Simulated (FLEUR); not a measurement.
# FeCo (Wairauite): magnetism against the volume

Aim: follow the moments and order energies of FeCo (Wairauite) as the volume changes.

Method: PBE; all-electron FLAPW, Dirac cores, scalar-relativistic bands, in FLEUR MaX-R8.1.

### 1. The starting structure

Symmetry: Pm-3m, No. 221, cubic system. The conventional cell has a = 2.857 Å, b = 2.857 Å, c = 2.857 Å, α = 90.00°, β = 90.00°, γ = 90.00°. Nearest to Fe lie 8 Co at 2.47 Å. Nearest to Co lie 8 Fe at 2.47 Å. Farther neighbours are not listed.

### 2. Factor 1, start ferro ++

The scan starts at the cell as given.

All lengths change alike; the factor is that of the volume. Atoms keep their fractional places. Spheres, Kmax and the mesh are the same at all points, the spheres being those of the tightest cell. inpgen writes inp.xml from crystal.txt; cutoffs, mixing, functional, smearing and local orbitals are then set in the file. The k list default-1 (kpts.xml, not shown) is a Γ-centred 10×10×10 mesh; where the ranks do not divide the number of points, some are split in two of half the weight.

inp.xml

```
<?xml version="1.0" encoding="UTF-8" standalone="no"?>
<fleurInput fleurInputVersion="0.39">
   <comment>
      FeCo
   </comment>
   <calculationSetup>
      <cutoffs Kmax="3.76" Gmax="11.3" GmaxXC="11.3" numbands="0"/>
      <scfLoop itmax="110" minDistance="0.00002" maxIterBroyd="15" imix="Anderson" alpha="0.05" precondParam="0.0" spinf="2.0" sdNocoIR="T"/>
      <coreElectrons ctail="T" frcor="F" kcrel="0" coretail_lmax="0"/>
      <xcFunctional name="pbe" relativisticCorrections="F"/>
      <magnetism jspins="2"/>
      <soc l_soc="F" theta="0.0" phi="0.0" spav="F"/>
      <expertModes spex="0" secvar="F"/>
      <geometryOptimization l_f="F" forcealpha="1.0" forcemix="BFGS" epsdisp="0.00001" epsforce="0.00001"/>
      <ldaU l_linMix="F" mixParam="0.05" spinf="1.0"/>
   </calculationSetup>
   <cell>
      <bzIntegration valenceElectrons="33.0" mode="hist" fermiSmearingEnergy="0.00183747">
         <kPointListSelection listName="default-1"/>
         <xi:include xmlns:xi="http://www.w3.org/2001/XInclude" href="kpts.xml"> </xi:include>
      </bzIntegration>
      <xi:include xmlns:xi="http://www.w3.org/2001/XInclude" href="sym.xml"> </xi:include>
      <bulkLattice scale="1.0">
         <bravaisMatrix>
            <row-1>    5.3989475379821998     0.0000000000000000     0.0000000000000000</row-1>
            <row-2>    0.0000000000000000     5.3989475379821998     0.0000000000000000</row-2>
            <row-3>    0.0000000000000000     0.0000000000000000     5.3989475379821998</row-3>
         </bravaisMatrix>
      </bulkLattice>
   </cell>
   <atomSpecies>
      <species name="Iron (Fe) 2.801" element="Fe" atomicNumber="26">
         <mtSphere radius="2.18" gridPoints="721" logIncrement="0.017"/>
         <atomicCutoffs lmax="8" lnonsphr="6"/>
         <electronConfig flipSpins="F">
            <coreConfig>(1s1/2) (2s1/2) (2p1/2) (2p3/2)</coreConfig>
            <valenceConfig>(3s1/2) (3p1/2) (3p3/2) (4s1/2) (3d3/2) (3d5/2)</valenceConfig>
            <stateOccupation state="(3d3/2)" spinUp="1.4005" spinDown="0.9995"/>
            <stateOccupation state="(3d5/2)" spinUp="3.0" spinDown="0.6"/>
         </electronConfig>
         <energyParameters s="4" p="4" d="3" f="4"/>
         <lo type="SCLO" l="0" n="3" eDeriv="0"/>
         <lo type="SCLO" l="1" n="3" eDeriv="0"/>
      </species>
      <species name="Cobalt (Co2.000" element="Co" atomicNumber="27">
         <mtSphere radius="2.18" gridPoints="721" logIncrement="0.017"/>
         <atomicCutoffs lmax="8" lnonsphr="6"/>
         <electronConfig flipSpins="F">
            <coreConfig>(1s1/2) (2s1/2) (2p1/2) (2p3/2)</coreConfig>
            <valenceConfig>(3s1/2) (3p1/2) (3p3/2) (4s1/2) (3d3/2) (3d5/2)</valenceConfig>
            <stateOccupation state="(3d3/2)" spinUp="1.5" spinDown="1.3"/>
            <stateOccupation state="(3d5/2)" spinUp="3.0" spinDown="1.2"/>
         </electronConfig>
         <energyParameters s="4" p="4" d="3" f="4"/>
         <lo type="SCLO" l="0" n="3" eDeriv="0"/>
         <lo type="SCLO" l="1" n="3" eDeriv="0"/>
      </species>
   </atomSpecies>
   <atomGroups>
      <atomGroup species="Iron (Fe) 2.801">
         <relPos label="                   1">1.000/2.000 1.000/2.000 1.000/2.000</relPos>
         <force calculate="T" relaxXYZ="TTT"/>
      </atomGroup>
      <atomGroup species="Cobalt (Co2.000">
         <relPos label="                   2">.0000000000 .0000000000 .0000000000</relPos>
         <force calculate="T" relaxXYZ="TTT"/>
      </atomGroup>
   </atomGroups>
   <output dos="F" band="F" slice="F">
      <bandDOS minEnergy="-.5*Htr" maxEnergy="0.5*Htr" sigma="0.015" storeEVData="T"/>
      <plotting iplot="0" polar="F">
         <plot TwoD="T" vec1="  1.0  0.0  0.0" vec2="  0.0  1.0  0.0" vec3="  0.0  0.0  1.0" zero="  0.0  0.0  0.0" file="plot"/>
      </plotting>
      <moessbauerParams electricFieldGradient="F" isomerShift="F" coreHyperfine="F" valenceHyperfine="F"/>
   </output>
</fleurInput>
```

crystal.txt

```
FeCo
&input film=F cartesian=F /
2.85700000000  0.00000000000  0.00000000000
0.00000000000  2.85700000000  0.00000000000
0.00000000000  0.00000000000  2.85700000000
1.8897261246
1.0 1.0 1.0

2
26 0.50000000000  0.50000000000  0.50000000000 : 2.801
27 0.00000000000  0.00000000000  0.00000000000 : 2.000

&kpt div1=10 div2=10 div3=10 gamma=T /
```

On the command line:

```
> OMP_NUM_THREADS=1 inpgen -f crystal.txt > inpgen.log  # inp.xml is then edited as shown
> OMP_NUM_THREADS=1 mpirun -n 4 fleur_MPI > fleur.log
```

What it wrote:

```text
Welcome to FLEUR        (www.flapw.de)
      MaX-Release 8.1          (www.max-centre.eu)

 ========== k-point set info ==========
 Selected k-point list: default-1
 k-point list type: mesh
 10 x 10 x 10
 Number of k points: 56

 ------------Calculation Setup---------------------------
 Number of MPI-tasks      :            4
 Number of PE/node        :            4
 Number of OMP-threads    :            1
 k-points in parallel     :            4
 pe's per k-point         :            1
 No of k-point loops      :           14
 Eigenvalue solver        :       lapack
 Number of basis functions:          162
 Approximate size of matrices (H+S) per k-point:         0.000 GB
 --------------------------------------------------------
 Iteration:     1   Distance:      16.01670808 me/bohr^3
 Iteration:     2   Distance:      11.88698925 me/bohr^3
 Iteration:     3   Distance:      11.14950614 me/bohr^3
 Iteration:     4   Distance:       8.19522996 me/bohr^3
 Iteration:     5   Distance:       5.67617233 me/bohr^3
 Iteration:     6   Distance:       1.41099570 me/bohr^3
 Iteration:     7   Distance:       1.41212958 me/bohr^3
 Iteration:     8   Distance:       0.32830744 me/bohr^3
 Iteration:     9   Distance:       0.36352385 me/bohr^3
 Iteration:    10   Distance:       0.07149690 me/bohr^3
 Iteration:    11   Distance:       0.29107981 me/bohr^3
 Iteration:    12   Distance:       0.05446076 me/bohr^3
 Iteration:    13   Distance:       0.04517778 me/bohr^3
 Iteration:    14   Distance:       0.00234999 me/bohr^3
 Iteration:    15   Distance:       0.00309936 me/bohr^3
 Iteration:    16   Distance:       0.00289573 me/bohr^3
 Iteration:    17   Distance:       0.00274150 me/bohr^3
 Iteration:    18   Distance:       0.00097612 me/bohr^3
 Iteration:    19   Distance:       0.00016414 me/bohr^3
 Iteration:    20   Distance:       0.00005561 me/bohr^3
 Iteration:    21   Distance:       0.00001947 me/bohr^3

 ********************************************************************
 Run finished successfully
 Stop message:
   all done
 ********************************************************************

--- out.xml (last complete iteration) ---
<iteration numberForCurrentRun="   21" overallNumber="   21">
         [... left out ...]
         <bandgap value="0.0011999127" units="eV"/>
         <sumValenceSingleParticleEnergies value="-27.7144999923" units="Htr"/>
         <FermiEnergy value="0.3703613047" units="Htr"/>
         <valenceDensity>
            <mtCharges spin="1">
               <mtCharge atomType="1" total="8.6774838" s="1.1635877" p="3.1336692" d="4.3685984" f="0.0090908"/>
               <mtCharge atomType="2" total="8.7665479" s="1.1762085" p="3.1440566" d="4.4341915" f="0.0093809"/>
            </mtCharges>
            <mtCharges spin="2">
               <mtCharge atomType="1" total="5.8312788" s="1.1558533" p="3.1548730" d="1.5099712" f="0.0088558"/>
               <mtCharge atomType="2" total="6.9380440" s="1.1810107" p="3.1762573" d="2.5728184" f="0.0066024"/>
            </mtCharges>
            <spinDependentCharge spin="1" total="18.7802027" interstitial="1.3361709" mtSpheres="17.4440317"/>
            <spinDependentCharge spin="2" total="14.2197973" interstitial="1.4504745" mtSpheres="12.7693229"/>
            <totalCharge value="33.0000000000"/>
         </valenceDensity>
         [... left out ...]
         <magneticMomentsInMTSpheres units="muBohr">
            <globalMagMoment atomType="1" vec="0.00000   0.00000   2.84620"/>
            <localMagMoment atomType="1" vec="0.00000   0.00000   2.84620"/>
            <globalMagMoment atomType="2" vec="0.00000   0.00000   1.82850"/>
            <localMagMoment atomType="2" vec="0.00000   0.00000   1.82850"/>
         </magneticMomentsInMTSpheres>
         [... left out ...]
         <totalEnergy value="    -2666.2825145249" units="Htr">
            <sumOfEigenvalues value="    -1537.6295452856">
               <coreElectrons value="-1509.9150452933"/>
               <valenceElectrons value="-27.7144999923"/>
            </sumOfEigenvalues>
            <densityCoulombPotentialIntegral value="-4091.8329821978"/>
            <densityEffectivePotentialIntegral value="-4241.9891985398"/>
            <chargeDenXCDenIntegral value="-115.6552841505"/>
            <FockExchangeEnergyValence value="0.0000000000"/>
            <FockExchangeEnergyCore value="0.0000000000"/>
         [... left out ...]
            <tkbTimesEntropy value="0.0004080063"/>
            <freeEnergy value="-2666.2829225312"/>
            <extrapolationTo0K value="-2666.2827185281"/>
         </totalEnergy>
         <densityConvergence units="me/bohr^3">
            <chargeDensity spin="1" distance="0.0000084804"/>
            <chargeDensity spin="2" distance="0.0000124740"/>
            <overallChargeDensity distance="0.0000194726"/>
            <spinDensity distance="0.0000087095"/>
         </densityConvergence>
      </iteration>
```

It took 9.2 s on 4 MPI ranks of Arm Neoverse V2, shared host; peak memory 0.2 GiB.

Numbers from this step:

```
free energy                                                       : -72553.2544 eV
program's band gap on this mesh (in a metal only a level spacing) : 0.001200 eV
magnetization                                                     : 4.560 μB
final state                                                       : ferromagnetic
largest moment                                                    : 2.846 μB
```

After 21 cycles the largest moment stands at 2.85 μB.

### 3. Factor 1, start antiferro q=(0,1/2,1/2) +-+-

The k list default-1 (kpts.xml, not shown) is a Γ-centred 10×5×10 mesh.

inp.xml, as its differences from that of step 2:

```diff
@@ -17,3 +17,3 @@
    <cell>
-      <bzIntegration valenceElectrons="33.0" mode="hist" fermiSmearingEnergy="0.00183747">
+      <bzIntegration valenceElectrons="66.0" mode="hist" fermiSmearingEnergy="0.00183747">
          <kPointListSelection listName="default-1"/>
@@ -25,4 +25,4 @@
             <row-1>    5.3989475379821998     0.0000000000000000     0.0000000000000000</row-1>
-            <row-2>    0.0000000000000000     5.3989475379821998     0.0000000000000000</row-2>
-            <row-3>    0.0000000000000000     0.0000000000000000     5.3989475379821998</row-3>
+            <row-2>    0.0000000000000000    10.7978950759643997     0.0000000000000000</row-2>
+            <row-3>    0.0000000000000000     5.3989475379821998     5.3989475379821998</row-3>
          </bravaisMatrix>
@@ -39,2 +39,15 @@
             <stateOccupation state="(3d5/2)" spinUp="3.0" spinDown="0.6"/>
+         </electronConfig>
+         <energyParameters s="4" p="4" d="3" f="4"/>
+         <lo type="SCLO" l="0" n="3" eDeriv="0"/>
+         <lo type="SCLO" l="1" n="3" eDeriv="0"/>
+      </species>
+      <species name="Iron (Fe) -2.801" element="Fe" atomicNumber="26">
+         <mtSphere radius="2.18" gridPoints="721" logIncrement="0.017"/>
+         <atomicCutoffs lmax="8" lnonsphr="6"/>
+         <electronConfig flipSpins="F">
+            <coreConfig>(1s1/2) (2s1/2) (2p1/2) (2p3/2)</coreConfig>
+            <valenceConfig>(3s1/2) (3p1/2) (3p3/2) (4s1/2) (3d3/2) (3d5/2)</valenceConfig>
+            <stateOccupation state="(3d3/2)" spinUp="0.9995" spinDown="1.4005"/>
+            <stateOccupation state="(3d5/2)" spinUp="0.6" spinDown="3.0"/>
          </electronConfig>
@@ -57,2 +70,15 @@
       </species>
+      <species name="Cobalt (Co-2.000" element="Co" atomicNumber="27">
+         <mtSphere radius="2.18" gridPoints="721" logIncrement="0.017"/>
+         <atomicCutoffs lmax="8" lnonsphr="6"/>
+         <electronConfig flipSpins="F">
+            <coreConfig>(1s1/2) (2s1/2) (2p1/2) (2p3/2)</coreConfig>
+            <valenceConfig>(3s1/2) (3p1/2) (3p3/2) (4s1/2) (3d3/2) (3d5/2)</valenceConfig>
+            <stateOccupation state="(3d3/2)" spinUp="1.3" spinDown="1.5"/>
+            <stateOccupation state="(3d5/2)" spinUp="1.2" spinDown="3.0"/>
+         </electronConfig>
+         <energyParameters s="4" p="4" d="3" f="4"/>
+         <lo type="SCLO" l="0" n="3" eDeriv="0"/>
+         <lo type="SCLO" l="1" n="3" eDeriv="0"/>
+      </species>
    </atomSpecies>
@@ -60,3 +86,7 @@
       <atomGroup species="Iron (Fe) 2.801">
-         <relPos label="                   1">1.000/2.000 1.000/2.000 1.000/2.000</relPos>
+         <relPos label="                   1">1.000/2.000 .0000000000 1.000/2.000</relPos>
+         <force calculate="T" relaxXYZ="TTT"/>
+      </atomGroup>
+      <atomGroup species="Iron (Fe) -2.801">
+         <relPos label="                   2">1.000/2.000 1.000/2.000 1.000/2.000</relPos>
          <force calculate="T" relaxXYZ="TTT"/>
@@ -64,3 +94,7 @@
       <atomGroup species="Cobalt (Co2.000">
-         <relPos label="                   2">.0000000000 .0000000000 .0000000000</relPos>
+         <relPos label="                   3">.0000000000 .0000000000 .0000000000</relPos>
+         <force calculate="T" relaxXYZ="TTT"/>
+      </atomGroup>
+      <atomGroup species="Cobalt (Co-2.000">
+         <relPos label="                   4">.0000000000 1.000/2.000 .0000000000</relPos>
          <force calculate="T" relaxXYZ="TTT"/>
```

crystal.txt

```
FeCo
&input film=F cartesian=F /
2.85700000000  0.00000000000  0.00000000000
0.00000000000  5.71400000000  0.00000000000
0.00000000000  2.85700000000  2.85700000000
1.8897261246
1.0 1.0 1.0

4
26 0.50000000000  0.00000000000  0.50000000000 : 2.801
26 0.50000000000  0.50000000000  0.50000000000 : -2.801
27 0.00000000000  0.00000000000  0.00000000000 : 2.000
27 0.00000000000  0.50000000000  0.00000000000 : -2.000

&kpt div1=10 div2=5 div3=10 gamma=T /
```

What it wrote:

```text
[banner, memory and clock lines left out]
Welcome to FLEUR        (www.flapw.de)
      MaX-Release 8.1          (www.max-centre.eu)

 ========== k-point set info ==========
 Selected k-point list: default-1
 k-point list type: mesh
 10 x 5 x 10
 Number of k points: 156

 [... set-up left out ...]
 Iteration:     1   Distance:      21.37967419 me/bohr^3
 Iteration:     2   Distance:      13.24067381 me/bohr^3
 Iteration:     3   Distance:      13.37588268 me/bohr^3
 Iteration:     4   Distance:      10.16056789 me/bohr^3
 Iteration:     5   Distance:      10.45110246 me/bohr^3
 Iteration:     6   Distance:       3.76443592 me/bohr^3
 Iteration:     7   Distance:       3.77208648 me/bohr^3
 Iteration:     8   Distance:       2.71336819 me/bohr^3
[... lines left out ...]
[... 23 iterations left out ...]
[... lines left out ...]
 Iteration:    38   Distance:       0.00015488 me/bohr^3
 Iteration:    39   Distance:       0.00015479 me/bohr^3
 Iteration:    40   Distance:       0.00011077 me/bohr^3
 Iteration:    41   Distance:       0.00005008 me/bohr^3
 Iteration:    42   Distance:       0.00002378 me/bohr^3
 Iteration:    43   Distance:       0.00001415 me/bohr^3

 ********************************************************************
 Run finished successfully
 Stop message:
   all done
 ********************************************************************

--- out.xml (last complete iteration) ---
<iteration numberForCurrentRun="   43" overallNumber="   43">
         [... left out ...]
         <bandgap value="0.0000000144" units="eV"/>
         <sumValenceSingleParticleEnergies value="-55.2895408372" units="Htr"/>
         <FermiEnergy value="0.3612001610" units="Htr"/>
         [... left out ...]
         <magneticMomentsInMTSpheres units="muBohr">
            <globalMagMoment atomType="1" vec="0.00000   0.00000   2.73625"/>
            <globalMagMoment atomType="2" vec="0.00000   0.00000  -2.73625"/>
            <globalMagMoment atomType="3" vec="0.00000   0.00000   0.76112"/>
            <globalMagMoment atomType="4" vec="0.00000   0.00000  -0.76112"/>
         </magneticMomentsInMTSpheres>
         [... left out ...]
         <totalEnergy value="    -5332.5214266350" units="Htr">
            <sumOfEigenvalues value="    -3075.1532425455">
               <coreElectrons value="-3019.8637017083"/>
               <valenceElectrons value="-55.2895408372"/>
            </sumOfEigenvalues>
         [... left out ...]
            <freeEnergy value="-5332.5231382590"/>
            <extrapolationTo0K value="-5332.5222824470"/>
         </totalEnergy>
         <densityConvergence units="me/bohr^3">
            <chargeDensity spin="1" distance="0.0000098638"/>
            <chargeDensity spin="2" distance="0.0000098440"/>
            <overallChargeDensity distance="0.0000137148"/>
            <spinDensity distance="0.0000141528"/>
         </densityConvergence>
      </iteration>
```

Elapsed: 3 min, on 4 MPI ranks; peak memory 0.37 GiB.

Spin moment in the muffin-tin sphere by atom:

| atom | spin moment in the muffin-tin sphere (μB) |
| --- | --- |
| Fe1 | 2.74 |
| Fe2 | -2.74 |
| Co3 | 0.76 |
| Co4 | -0.76 |

Numbers from this step:

- free energy: -145105.3468 eV
- program's band gap on this mesh (in a metal only a level spacing): 1.44e-8 eV
- magnetization: 0 μB
- final state: antiferromagnetic

After 43 cycles the largest moment stands at 2.74 μB.

(Continued in part 2 of 2.)

[Logs and program files are shortened in this print: banners, set-up blocks, solver, clock and traceback lines can be left out without a mark of their own.]

[Logs are printed without paths, hosts, clocks, repeated set-up lines and the standing remarks that a program may print on its own settings, such as how far it seeks lower states.]

[Hosts, paths, dates, database ids (printed as entryN), source tags and the programs' standing remarks are cut or masked in the printed files.]

[Where a cell is said to come from a database of computed structures, the database is the Materials Project.]
